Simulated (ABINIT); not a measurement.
**Converging GW for MgO (P6_3mc) in ABINIT**

What does each rung of G0W0 on MgO (P6_3mc) cost, and what does it buy?

Program: ABINIT 10.8.3. Level of theory: PBEsol and many-body steps on it, plane waves. Results are calculated unless marked as measured.

This is a report of a sequence of runs, with most program output left out.

**1. Starting point**

The structure is hexagonal, space group P6_3mc (No. 186). The conventional cell has a = 3.308 Å, b = 3.308 Å, c = 4.983 Å, α = 90.00°, β = 90.00°, γ = 120.00°. Mg has 4 O at 1.97 to 1.99 Å nearest. Nearest to O lie 4 Mg at 1.97 to 1.99 Å. Farther neighbours and most contacts between anions are not listed.

The cell and positions are those that the Materials Project relaxed with its own functionals (PBE, PBE+U or r2SCAN), kept fixed. This is not the form that MgO usually takes at ambient conditions.

**2. Empty states on the mesh, 3×3×4 mesh, 881 bands**

This step: ABINIT 10.8.3; DFT, PBEsol, plane waves, norm-conserving pseudopotentials.

The sums over transitions need many empty states on a uniform mesh; this step solves for them.

Input file run.abi:

```
acell 3*1.0 Angstrom
rprim 
  3.307786986490 0.000000000027 0.000000000000
  -1.653893493269 2.864627560595 0.000000000000
  0.000000000000 0.000000000000 4.982881670000
ntypat 2
znucl 12 8
natom 4
typat 1 1 2 2
xred 
  0.333333333333 0.666666666667 0.002159740000
  0.666666666667 0.333333333333 0.502159740000
  0.333333333333 0.666666666667 0.402440260000
  0.666666666667 0.333333333333 0.902440260000
pp_dirpath "pseudos"
pseudos "Mg.upf, O.upf"
ecut 38
ngkpt 3 3 4
nshiftk 1
shiftk 0 0 0
kptopt 1
chksymbreak 0
irdden 1
istwfk *1
nband 881
prtvol 0
optdriver 6
gwr_task "HDIAGO"
paral_kgb 0
occopt 1
indata_prefix "in"
outdata_prefix "out"
tmpdata_prefix "tmp"
```

Started as:

```
$ OMP_NUM_THREADS=1 mpirun -n 4 abinit run.abi > log
```

Run time: 1.8 min. Hardware: 4 MPI ranks of Arm Neoverse V2, shared host; peak memory 3.1 GiB.

This step gave:

```yaml
gap: 3.365 eV
k_of_the_valence_top: 0, 0, 0
k_of_the_conduction_bottom: 0, 0, 0
least_direct_gap: 3.365 eV
k_points_computed: 9
lowest_point_of_the_top_converged_band_above_the_valence_top: 385.4041 eV
```

On this mesh the gap is 3.365 eV.

The density comes from a self-consistent run that is not shown.

**3. Screening, 3×3×4 mesh, 186 bands, screening to 170.3 eV**

The RPA dielectric matrix is built and inverted for each q.

This step: RPA screening on PBEsol, plane waves, norm-conserving pseudopotentials.

Changes to run.abi since step 2:

```diff
@@ -22,10 +22,11 @@
 chksymbreak 0
-irdden 1
 istwfk *1
-nband 881
-prtvol 0
-optdriver 6
-gwr_task "HDIAGO"
-paral_kgb 0
 occopt 1
+irdwfk 1
+optdriver 3
+nband 186
+ecuteps 6.26
+inclvkb 2
+awtr 1
+symchi 1
 indata_prefix "in"
```

Run time: 54 s. Hardware: 4 MPI ranks; peak memory 1.2 GiB.

Numbers from this step:

| Quantity | Value |
| --- | --- |
| ε∞ with local fields, on this mesh, along the program's q direction | 3.075 |
| the same without local fields | 3.322 |
| plasma frequency | 30.57 eV |
| plane waves in the screening matrix | 251 |

Local fields lower ε∞ by 7 %. On a Γ-centred mesh this coarse the value itself is usually too large, while a short band sum pulls it down.

**4. 186 bands, 170.3 eV**

The self-energy is evaluated for the states that the input lists, and the levels follow from it, in one-shot runs by the linearised quasiparticle equation.

This step: G0W0 on PBEsol, plane waves, norm-conserving pseudopotentials.

Changes to run.abi since step 3:

```diff
@@ -25,8 +25,17 @@
 irdwfk 1
-optdriver 3
+optdriver 4
 nband 186
+gwcalctyp 0
+ecutsigx 38
+symsigma 1
+nkptgw 2
+kptgw 
+  0.0000000000 0.0000000000 0.0000000000
+  0.0000000000 0.0000000000 0.5000000000
+bdgw 
+  14 18
+  13 18
 ecuteps 6.26
-inclvkb 2
-awtr 1
-symchi 1
+irdscr 1
+ppmodel 1
 indata_prefix "in"
```

Wall time 14 s (4 MPI ranks); peak memory 1.1 GiB; 56 s of CPU time.

This step gave:

```yaml
g0w0_gap_on_the_points_computed: 5.385 eV
starting_gap_on_the_mesh: 3.365 eV
k_of_the_valence_top: 0, 0, 0
k_of_the_conduction_bottom: 0, 0, 0
z_at_the_valence_top: 0.795
z_at_the_conduction_bottom: 0.857
least_direct_g0w0_gap_on_the_computed_points: 5.385 eV
```

The gap on the mesh goes from 3.36 eV to 5.38 eV, a correction of +2.02 eV.

**5. Screening, 3×3×4 mesh, 274 bands, screening to 225.3 eV**

This step: RPA screening on PBEsol, plane waves, norm-conserving pseudopotentials.

Changes to run.abi since step 4:

```diff
@@ -25,17 +25,8 @@
 irdwfk 1
-optdriver 4
-nband 186
-gwcalctyp 0
-ecutsigx 38
-symsigma 1
-nkptgw 2
-kptgw 
-  0.0000000000 0.0000000000 0.0000000000
-  0.0000000000 0.0000000000 0.5000000000
-bdgw 
-  14 18
-  13 18
-ecuteps 6.26
-irdscr 1
-ppmodel 1
+optdriver 3
+nband 274
+ecuteps 8.28
+inclvkb 2
+awtr 1
+symchi 1
 indata_prefix "in"
```

Run time: 1.8 min. Hardware: 4 MPI ranks; peak memory 1.5 GiB; 7.1 min of CPU time.

Numbers from this step:

| Property | Result |
| --- | --- |
| ε∞ with local fields, on this mesh, along the program's q direction | 3.073 |
| the same without local fields | 3.325 |
| plasma frequency | 30.57 eV |
| plane waves in the screening matrix | 367 |

**6. 274 bands, 225.3 eV**

This step: G0W0 on PBEsol, plane waves, norm-conserving pseudopotentials.

Changes to run.abi since step 5:

```diff
@@ -25,8 +25,17 @@
 irdwfk 1
-optdriver 3
+optdriver 4
 nband 274
+gwcalctyp 0
+ecutsigx 38
+symsigma 1
+nkptgw 2
+kptgw 
+  0.0000000000 0.0000000000 0.0000000000
+  0.0000000000 0.0000000000 0.5000000000
+bdgw 
+  14 18
+  13 18
 ecuteps 8.28
-inclvkb 2
-awtr 1
-symchi 1
+irdscr 1
+ppmodel 1
 indata_prefix "in"
```

Run time: 38 s. Hardware: 4 MPI ranks; peak memory 1.6 GiB.

This step gave:

* G0W0 gap on the points computed: 5.46 eV
* starting gap on the mesh: 3.365 eV
* k of the valence top: 0, 0, 0
* k of the conduction bottom: 0, 0, 0
* Z at the valence top: 0.793
* Z at the conduction bottom: 0.857
* least direct G0W0 gap on the computed points: 5.46 eV

Against G0W0 in ABINIT (3×3×4 mesh, 186 bands, screening to 170.3 eV, Godby-Needs plasmon pole), the gap moves by +0.075 eV.

**7. Screening, 3×3×4 mesh, 414 bands, screening to 300.4 eV**

This step: RPA screening on PBEsol, plane waves, norm-conserving pseudopotentials.

Changes to run.abi since step 6:

```diff
@@ -25,17 +25,8 @@
 irdwfk 1
-optdriver 4
-nband 274
-gwcalctyp 0
-ecutsigx 38
-symsigma 1
-nkptgw 2
-kptgw 
-  0.0000000000 0.0000000000 0.0000000000
-  0.0000000000 0.0000000000 0.5000000000
-bdgw 
-  14 18
-  13 18
-ecuteps 8.28
-irdscr 1
-ppmodel 1
+optdriver 3
+nband 414
+ecuteps 11.04
+inclvkb 2
+awtr 1
+symchi 1
 indata_prefix "in"
```

The job ended after 5.6 min (4 MPI ranks; peak memory 3.4 GiB; 22 min of CPU time).

This step gave:

| Item | Value |
| --- | --- |
| ε∞ with local fields, on this mesh, along the program's q direction | 3.071 |
| the same without local fields | 3.326 |
| plasma frequency | 30.57 eV |
| plane waves in the screening matrix | 579 |

**8. 414 bands, 300.4 eV**

This step: G0W0 on PBEsol, plane waves, norm-conserving pseudopotentials.

Changes to run.abi since step 7:

```diff
@@ -25,8 +25,17 @@
 irdwfk 1
-optdriver 3
+optdriver 4
 nband 414
+gwcalctyp 0
+ecutsigx 38
+symsigma 1
+nkptgw 2
+kptgw 
+  0.0000000000 0.0000000000 0.0000000000
+  0.0000000000 0.0000000000 0.5000000000
+bdgw 
+  14 18
+  13 18
 ecuteps 11.04
-inclvkb 2
-awtr 1
-symchi 1
+irdscr 1
+ppmodel 1
 indata_prefix "in"
```

Run time: 2.3 min. Hardware: 4 MPI ranks; peak memory 3.7 GiB; 9.1 min of CPU time.

This step gave:

```
G0W0 gap on the points computed              : 5.528 eV
starting gap on the mesh                     : 3.365 eV
k of the valence top                         : 0, 0, 0
k of the conduction bottom                   : 0, 0, 0
least direct G0W0 gap on the computed points : 5.528 eV
```

Against G0W0 in ABINIT (3×3×4 mesh, 274 bands, screening to 225.3 eV, Godby-Needs plasmon pole), the gap moves by +0.068 eV.

**9. Screening, 3×3×4 mesh, 606 bands, screening to 390.5 eV**

This step: RPA screening on PBEsol, plane waves, norm-conserving pseudopotentials.

Changes to run.abi since step 8:

```diff
@@ -25,17 +25,8 @@
 irdwfk 1
-optdriver 4
-nband 414
-gwcalctyp 0
-ecutsigx 38
-symsigma 1
-nkptgw 2
-kptgw 
-  0.0000000000 0.0000000000 0.0000000000
-  0.0000000000 0.0000000000 0.5000000000
-bdgw 
-  14 18
-  13 18
-ecuteps 11.04
-irdscr 1
-ppmodel 1
+optdriver 3
+nband 606
+ecuteps 14.35
+inclvkb 2
+awtr 1
+symchi 1
 indata_prefix "in"
```

Wall time 13 min (4 MPI ranks); peak memory 4.7 GiB; 52 min of CPU time.

This step gave:

```yaml
eps_infinity_with_local_fields_on_this_mesh_along_the_program_s_q_direction: 3.070
the_same_without_local_fields: 3.327
plasma_frequency: 30.57 eV
plane_waves_in_the_screening_matrix: 845
```

**10. 606 bands, 390.5 eV**

This step: G0W0 on PBEsol, plane waves, norm-conserving pseudopotentials.

Changes to run.abi since step 9:

```diff
@@ -25,8 +25,17 @@
 irdwfk 1
-optdriver 3
+optdriver 4
 nband 606
+gwcalctyp 0
+ecutsigx 38
+symsigma 1
+nkptgw 2
+kptgw 
+  0.0000000000 0.0000000000 0.0000000000
+  0.0000000000 0.0000000000 0.5000000000
+bdgw 
+  14 18
+  13 18
 ecuteps 14.35
-inclvkb 2
-awtr 1
-symchi 1
+irdscr 1
+ppmodel 1
 indata_prefix "in"
```

Wall time 6.9 min (4 MPI ranks); peak memory 5.8 GiB; 28 min of CPU time.

This step gave:

- G0W0 gap on the points computed: 5.569 eV
- starting gap on the mesh: 3.365 eV
- k of the valence top: 0, 0, 0
- k of the conduction bottom: 0, 0, 0
- least direct G0W0 gap on the computed points: 5.569 eV

Against G0W0 in ABINIT (3×3×4 mesh, 414 bands, screening to 300.4 eV, Godby-Needs plasmon pole), the gap moves by +0.041 eV.

**11. Screening, 3×3×4 mesh, 873 bands, screening to 500.7 eV**

This step: RPA screening on PBEsol, plane waves, norm-conserving pseudopotentials.

Changes to run.abi since step 10:

```diff
@@ -25,17 +25,8 @@
 irdwfk 1
-optdriver 4
-nband 606
-gwcalctyp 0
-ecutsigx 38
-symsigma 1
-nkptgw 2
-kptgw 
-  0.0000000000 0.0000000000 0.0000000000
-  0.0000000000 0.0000000000 0.5000000000
-bdgw 
-  14 18
-  13 18
-ecuteps 14.35
-irdscr 1
-ppmodel 1
+optdriver 3
+nband 873
+ecuteps 18.4
+inclvkb 2
+awtr 1
+symchi 1
 indata_prefix "in"
```

Elapsed: 30 min, on 4 MPI ranks; peak memory 5.6 GiB.

This step gave:

```
ε∞ with local fields, on this mesh, along the program's q direction : 3.070
the same without local fields                                       : 3.327
plasma frequency                                                    : 30.57 eV
plane waves in the screening matrix                                 : 1171
```

**12. 873 bands, 500.7 eV**

This step: G0W0 on PBEsol, plane waves, norm-conserving pseudopotentials.

Changes to run.abi since step 11:

```diff
@@ -25,8 +25,17 @@
 irdwfk 1
-optdriver 3
+optdriver 4
 nband 873
+gwcalctyp 0
+ecutsigx 38
+symsigma 1
+nkptgw 2
+kptgw 
+  0.0000000000 0.0000000000 0.0000000000
+  0.0000000000 0.0000000000 0.5000000000
+bdgw 
+  14 18
+  13 18
 ecuteps 18.4
-inclvkb 2
-awtr 1
-symchi 1
+irdscr 1
+ppmodel 1
 indata_prefix "in"
```

Wall time 18 min (4 MPI ranks); peak memory 8 GiB; 73 min of CPU time.

This step gave:

| Property | Result |
| --- | --- |
| G0W0 gap on the points computed | 5.602 eV |
| starting gap on the mesh | 3.365 eV |
| k of the valence top | 0, 0, 0 |
| k of the conduction bottom | 0, 0, 0 |
| least direct G0W0 gap on the computed points | 5.602 eV |

Against G0W0 in ABINIT (3×3×4 mesh, 606 bands, screening to 390.5 eV, Godby-Needs plasmon pole), the gap moves by +0.033 eV.

**13. The runs together**

Times are wall times on 4 MPI ranks of Arm Neoverse V2, shared host, good to a factor of about two. A run's time includes the screening step that it read.

```csv
run,mesh,bands,screening cutoff (eV),DFT gap (eV),gap on the mesh (eV),direct (eV),ε∞ used,time
"186 bands, 170.3 eV",3×3×4,186,170.3,3.365,5.385,5.385,3.07,68 s
"274 bands, 225.3 eV",3×3×4,274,225.3,3.365,5.460,5.460,3.07,2.4 min
"414 bands, 300.4 eV",3×3×4,414,300.4,3.365,5.528,5.528,3.07,7.9 min
"606 bands, 390.5 eV",3×3×4,606,390.5,3.365,5.569,5.569,3.07,20 min
"873 bands, 500.7 eV",3×3×4,873,500.7,3.365,5.602,5.602,3.07,48 min
```

**14. Outcome**

| Quantity | Value |
| --- | --- |
| 186 bands, 170.3 eV | 5.385 eV |
| 274 bands, 225.3 eV | 5.460 eV |
| 414 bands, 300.4 eV | 5.528 eV |
| 606 bands, 390.5 eV | 5.569 eV |
| 873 bands, 500.7 eV | 5.602 eV |
| known limits | not at the basis limit; coarse k mesh |

From the first rung to the last the gap moves by +0.22 eV for 42 times the time. In the G0W0 runs levels were corrected at 2 k points alone, so a gap called «on the mesh» is the least over those, and an edge elsewhere would be missed. The 3×3×4 mesh is coarse for this cell, which bears on the long-range parts of exchange and screening.

[Paths, hosts, dates, memory and timing lines, banners, echoed tables and standing remarks are left out of the program output.]

[Logs are printed without paths, hosts, clocks, repeated set-up lines and the standing remarks that a program may print on its own settings, such as how far it seeks lower states.]

[Runs of the session that timed out or met a known fault of the program may be left out.]

[Hosts, paths, dates, database ids (printed as entryN), source tags and the programs' standing remarks are cut or masked in the printed files.]

[G0W0 gaps are taken among the corrected bands and points alone; a level outside them can change the order at an edge.]

[Where the unnamed code stands beside ABINIT at settings called matched, ABINIT's density can come from a denser mesh and the files from another edition; pairs whose starting gaps differed by over 0.03 eV were left out, so agreement reads better than it is.]
